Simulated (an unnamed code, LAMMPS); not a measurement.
# Rapidly quenched Cu37Al22Si42 (at. %) (79 atoms) in motion

Aim: follow rapidly quenched Cu37Al22Si42 (at. %) (79 atoms) for a short time with forces from DFT, then look at structure and electrons in the last frame.

Method: Kohn-Sham DFT, PBE, PAW (set soft_2), plane waves, in the unnamed code.

### Step 1. The structure

The cell holds 79 atoms: 29 Cu, 17 Al and 33 Si. Cell: a = 10.866 Å, b = 10.866 Å, c = 10.866 Å, α = 90.0°, β = 90.0°, γ = 90.0°. 79 atoms (29 Cu, 17 Al, 33 Si) placed at random at 4.03 g/cm³, melted at 2000 K for 10 ps at fixed volume with the MEAM Al-Si-Mg-Cu-Fe potential (Jelinek et al., Phys. Rev. B 85, 245102 (2012)). Quenched from 1600 K to 300 K at 50 K/ps and zero pressure, held 5 ps, then minimised at fixed cell.

Before any run, some limits are plain. The quench rate of 50 K/ps far exceeds what a furnace or splat quench reaches, so expect more defects and frozen-in strain than in a real sample. The starting topology of bonds comes from the classical model, and needn't be the one that DFT or experiment would give. Sampling is at Γ alone, for a cell whose shortest periodic width is 11 Å.

### Step 2. Single point at the start

A single point comes first, to see the forces before anything moves.

Input file input.yaml:

```yaml
crystal:
  lattice:
    - [10.86632, 0.0, 0.0]
    - [0.0, 10.86632, 0.0]
    - [0.0, 0.0, 10.86632]
  atoms:
    - { symbol: Cu, position: [0.47875, 0.6981, 0.60664] }
    - { symbol: Cu, position: [0.58969, 0.01198, 0.62821] }
    - { symbol: Cu, position: [0.15344, 0.57794, 0.56618] }
    - { symbol: Cu, position: [0.57602, 0.22591, 0.88556] }
    [... 69 atom lines left out ...]
    - { symbol: Si, position: [0.06631, 0.41551, 0.71279] }
    - { symbol: Si, position: [0.35384, 0.898, 0.7913] }
    - { symbol: Si, position: [0.57815, 0.53499, 0.72016] }
    - { symbol: Si, position: [0.77219, 0.39692, 0.15934] }
    - { symbol: Si, position: [0.58373, 0.90749, 0.06392] }
    - { symbol: Si, position: [0.2338, 0.50398, 0.37647] }
kpoints:
  mp_grid: { grid: [1, 1, 1] }
hamiltonian:
  xc: pbe
scf:
  occupations: { method: gaussian, width: 0.05 }
output:
  forces: true
```

Launch:

```console
$ dft run input.yaml --threads 4 --pin off --max-ram 8192MiB --backend cpu --events-out ev --progress --plain --runs-dir out
```

It took 19 s on 4 threads of Arm Neoverse V2, shared host; peak memory 1.8 GiB; 72 s of CPU time.

The run gave:

```
free energy            : -222222.7992 eV
free energy per atom   : -2812.9468 eV/atom
SCF cycles             : 13
r.m.s. force component : 0.5089 eV/Å
longest force          : 2.806 eV/Å
Fermi energy           : 9.918 eV
```

The r.m.s. force component of 0.51 eV/Å sets the starting point.

Length of the force by element:

```
element  coordination  atoms  mean length of the force (eV/Å)  spread  least  most
     Al           all     17                            0.752   0.432  0.107  1.61
     Cu           all     29                            0.643   0.472  0.109  2.17
     Si           all     33                            0.761   0.577  0.157  2.81
```

### Step 3. Dynamics started at 400 K

Without a thermostat the total energy must stay constant, which tests forces and time step. The time step is 2.0 fs.

Edit input.yaml of step 2 so:

```diff
@@ -15 +15,8 @@
   forces: true
+md:
+  timestep: 2.0
+  n_steps: 170
+  ensemble: nve
+  temperature: 400
+  initial_velocities: maxwell_boltzmann
+  seed: 435
```

Run time: 26 min. Hardware: 4 threads; peak memory 2 GiB.

The program notes that it switched symmetry off.

The trajectory, sampled:

```
time (fs)  T (K)  potential (meV/atom)  conserved (meV/atom)
      0.0    400                   0.0                  0.00
     22.0    511                 -14.2                 -0.03
     46.0    573                 -22.1                 -0.01
     68.0    663                 -33.6                 -0.04
     90.0    605                 -26.2                  0.00
    114.0    741                 -43.5                 -0.05
    136.0    782                 -48.8                 -0.04
    158.0    767                 -46.9                 -0.02
    182.0    763                 -46.3                 -0.04
    204.0    744                 -43.9                 -0.03
    226.0    816                 -53.2                 -0.04
    250.0    786                 -49.3                 -0.02
    272.0    784                 -49.1                 -0.03
    294.0    856                 -58.2                 -0.05
    318.0    803                 -51.5                 -0.03
    340.0    736                 -42.9                 -0.04
```

Mean square displacement from the first frame to the last: Cu 1.2 Å², Al 1.1 Å², Si 0.95 Å².

Mean square displacement against time lag:

```
time lag (fs)  Al (Å²)  Cu (Å²)  Si (Å²)
          2.0   2.6e-4   1.2e-4   2.5e-4
          8.0  0.00408  0.00187  0.00394
         16.0   0.0160  0.00745   0.0153
         22.0   0.0297   0.0140   0.0281
         30.0   0.0531   0.0257   0.0495
         36.0   0.0736   0.0365   0.0677
         44.0    0.104   0.0534   0.0934
         50.0    0.127   0.0676    0.113
         58.0    0.159   0.0885    0.138
         64.0    0.183    0.105    0.156
         72.0    0.214    0.129    0.179
         78.0    0.237    0.148    0.195
         86.0    0.266    0.174    0.214
         92.0    0.288    0.194    0.228
        100.0    0.316    0.221    0.246
        106.0    0.338    0.242    0.259
        114.0    0.366    0.271    0.277
        120.0    0.387    0.292    0.291
        128.0    0.416    0.321    0.310
        134.0    0.438    0.344    0.325
        142.0    0.469    0.374    0.345
        148.0    0.492    0.396    0.361
        156.0    0.524    0.427    0.382
        162.0    0.549    0.451    0.398
        170.0    0.584    0.482    0.420
```

Over the second half of 340 fs the temperature averages 792 K with swings of 34 K r.m.s. The conserved energy stays within 0.06 meV/atom. From first frame to last Cu has the largest mean square displacement, 1.2 Å² at the end; the farthest move is 2.44 Å. The mean temperature of 792 K lies well off the 400 K of the input: without a thermostat, the energy that the start releases heats the cell. The run spans 0.34 ps, too short for its means to be equilibrium values.

### Step 4. Distances and neighbours late in the run

The g(r) is a mean over the second half.

Density 4.18 g/cm³, 16.24 Å³ an atom.

Mean of 14 frames. g(r), total and by pair (bins of 0.2 Å):

```
r (Å)  total  Si-Si  Si-Cu  Si-Al  Cu-Cu  Cu-Al  Al-Al
 2.10   0.04   0.01   0.13   0.00   0.00   0.00   0.00
 2.30   1.18   1.08   2.46   0.17   0.64   0.73   0.00
 2.50   2.49   2.46   3.73   1.34   1.56   2.66   0.86
 2.70   2.08   2.02   2.06   1.64   1.82   2.35   4.06
 2.90   1.31   1.00   1.00   1.22   1.45   1.59   3.62
 3.10   0.80   0.61   0.69   0.68   0.65   0.86   2.83
 3.30   0.69   0.73   0.56   0.68   0.50   0.78   1.65
 3.50   0.69   1.08   0.65   0.55   0.38   0.64   1.21
 3.70   0.82   1.10   1.00   0.74   0.59   0.45   0.88
 3.90   0.90   1.25   0.93   0.62   0.96   0.70   0.88
 4.10   0.97   0.96   1.17   0.78   1.15   0.67   0.84
 4.30   1.13   1.02   1.26   0.96   1.44   0.88   1.15
 4.50   1.06   0.96   1.04   0.98   1.45   0.99   1.01
 4.70   1.04   1.02   1.04   1.05   1.03   1.06   1.11
 4.90   1.04   0.91   1.04   1.15   1.20   0.96   0.99
 5.10   1.00   0.85   0.90   1.16   1.04   1.14   1.11
 5.30   0.95   1.01   0.78   1.08   0.90   1.08   1.11
```

### Step 5. Single point at the last frame

The last frame is solved once more, with the analyses that the dynamics left out.

Input file input.yaml:

```yaml
crystal:
  lattice:
    - [10.86632, 0.0, 0.0]
    - [0.0, 10.86632, 0.0]
    - [0.0, 0.0, 10.86632]
  atoms:
    - { symbol: Cu, position: [0.34929, 0.65461, 0.48646] }
    - { symbol: Cu, position: [0.65665, 0.03063, 0.68288] }
    - { symbol: Cu, position: [0.15411, 0.55839, 0.57904] }
    - { symbol: Cu, position: [0.67037, 0.19707, 0.82094] }
    [... 69 atom lines left out ...]
    - { symbol: Si, position: [0.10297, 0.43721, 0.74457] }
    - { symbol: Si, position: [0.471, 0.93416, 0.73385] }
    - { symbol: Si, position: [0.5856, 0.6544, 0.76745] }
    - { symbol: Si, position: [0.64014, 0.34434, 0.21996] }
    - { symbol: Si, position: [0.53322, 0.90807, 0.06478] }
    - { symbol: Si, position: [0.13036, 0.55211, 0.36075] }
kpoints:
  mp_grid: { grid: [1, 1, 1] }
hamiltonian:
  xc: pbe
scf:
  occupations: { method: gaussian, width: 0.05 }
output:
  forces: true
  stress: true
  populations: true
  dos:
    method: { smearing: { sigma: 0.15 } }
    de: 0.1
    projected: { site_lists: { Al: [Al], Cu: [Cu], Si: [Si] } }
  eigenvalues: true
  write_density: true
  write_potential: true
  volumetric_format: npy
  elf: true
```

It took 23 s on 4 threads; peak memory 1.9 GiB.

Read from the output:

```yaml
free_energy: -222226.1905 eV
free_energy_per_atom: -2812.9898 eV/atom
scf_cycles: 10
pressure: -1.313 GPa
r_m_s_force_component: 0.5787 eV/Å
longest_force: 2.332 eV/Å
fermi_energy: 9.794 eV
levels_partly_filled_by_over_2_per_cent: 2
spilling_of_the_projection: 0.008057
```

Length of the force by element:

```
element  coordination  atoms  mean length of the force (eV/Å)  spread  least  most
     Al           all     17                            0.684   0.161  0.393  1.06
     Cu           all     29                            0.917   0.584  0.163  2.33
     Si           all     33                            0.963   0.429  0.272  1.84
```

Löwdin charges by element (they lack the spilled electrons, 0.075 e an atom on average):

```
element  coordination  atoms  mean charge (e)  spread   least     most
     Al           all     17           -0.149   0.134  -0.389   0.0962
     Cu           all     29            0.585    0.05   0.457    0.667
     Si           all     33           -0.259   0.106  -0.481  -0.0747
```

Density of states as counts of states in windows of 1 eV (from the Fermi level), total and the larger projections:

```
from (eV)  to (eV)  total   Cu d  Si p  Al p  Si s  Cu s  Al s
      -14      -13    0.0    0.0   0.0   0.0   0.0   0.0   0.0
      -13      -12    1.7    0.0   0.1   0.0   0.9   0.5   0.1
      -12      -11    5.6    0.1   0.9   0.3   3.2   0.8   0.2
      -11      -10   12.3    0.2   2.2   1.3   6.2   1.6   0.8
      -10       -9   12.2    0.4   2.6   1.3   5.8   1.2   0.9
       -9       -8   16.7    0.8   4.1   2.0   6.4   1.7   1.6
       -8       -7   15.1    1.4   3.7   1.8   5.5   1.2   1.5
       -7       -6   19.0    3.2   5.6   2.1   4.5   1.4   2.1
       -6       -5   36.5   12.3  12.1   3.5   2.7   2.7   2.8
       -5       -4   92.7   66.3  14.9   4.9   1.8   2.5   1.8
       -4       -3  150.2  127.5  11.4   5.1   2.1   1.9   1.4
       -3       -2   82.5   58.9  11.1   4.9   2.7   2.0   1.9
       -2       -1   26.4    6.8  10.3   3.5   2.2   1.4   1.3
       -1        0   30.7    4.0  13.8   4.6   3.3   1.7   1.6
        0        1   30.7    2.5  12.7   5.4   3.0   2.0   2.3
        1        2   35.6    1.8  14.0   6.7   2.9   3.1   2.3
        2        3   37.8    1.3  12.4   7.3   2.4   4.2   2.6
        3        4   33.5    0.8  10.1   6.3   1.9   3.8   1.8
```

The stored curve holds about 502 of the 734 electrons; the rest, give or take the few that broadening carries across the Fermi level, lie in deeper levels below its range.

The levels nearest the highest filled one (over half full), pooled over k-points and spins:

```
level less the highest filled one (eV)  occupation
                                -0.294           2
                                -0.229           2
                                -0.167           2
                               -0.0823           2
                               -0.0416        2.00
                                     0        1.90
                                 0.115       0.107
                                 0.182           0
                                 0.230           0
                                 0.319           0
                                 0.410           0
                                 0.503           0
```

Mean Löwdin charges: Al -0.15, Cu +0.59, Si -0.26 e (they miss 0.81 % of the electrons, so they add up to more than the cell's charge). Within 0.4 eV of the Fermi level the largest share is Si p (47 % of the projected weight).

### Step 6. Results

```
mean temperature, second half                                : 792.1 K
temperature swing, second half                               : 34.25 K
slope of the conserved energy against time, by least squares : -0.0618 meV/atom/ps
free energy per atom                                         : -2812.9898 eV/atom
pressure                                                     : -1.313 GPa
r.m.s. force component                                       : 0.5787 eV/Å
wall time of the 3 DFT runs                                  : 27 min
```

**Reading.** Over the second half of 340 fs the temperature averages 792 K with swings of 34 K r.m.s. The conserved energy stays within 0.06 meV/atom. The mean temperature of 792 K lies well off the 400 K of the input: without a thermostat, the energy that the start releases heats the cell. The run spans 0.34 ps, too short for its means to be equilibrium values. Counting bands leaves a spacing of only 0.11 eV (at Γ alone), which the smearing bridges: 2 levels are partly filled by over 2 %, so a gap, if any, is small at this level.

Caveats: The pressure of a single frame lacks the kinetic term, about 0.67 GPa here.

[Logs are printed without paths, hosts, clocks, repeated set-up lines and the standing remarks that a program may print on its own settings, such as how far it seeks lower states.]

[Hosts, paths, dates, database ids (printed as entryN), source tags and the programs' standing remarks are cut or masked in the printed files.]
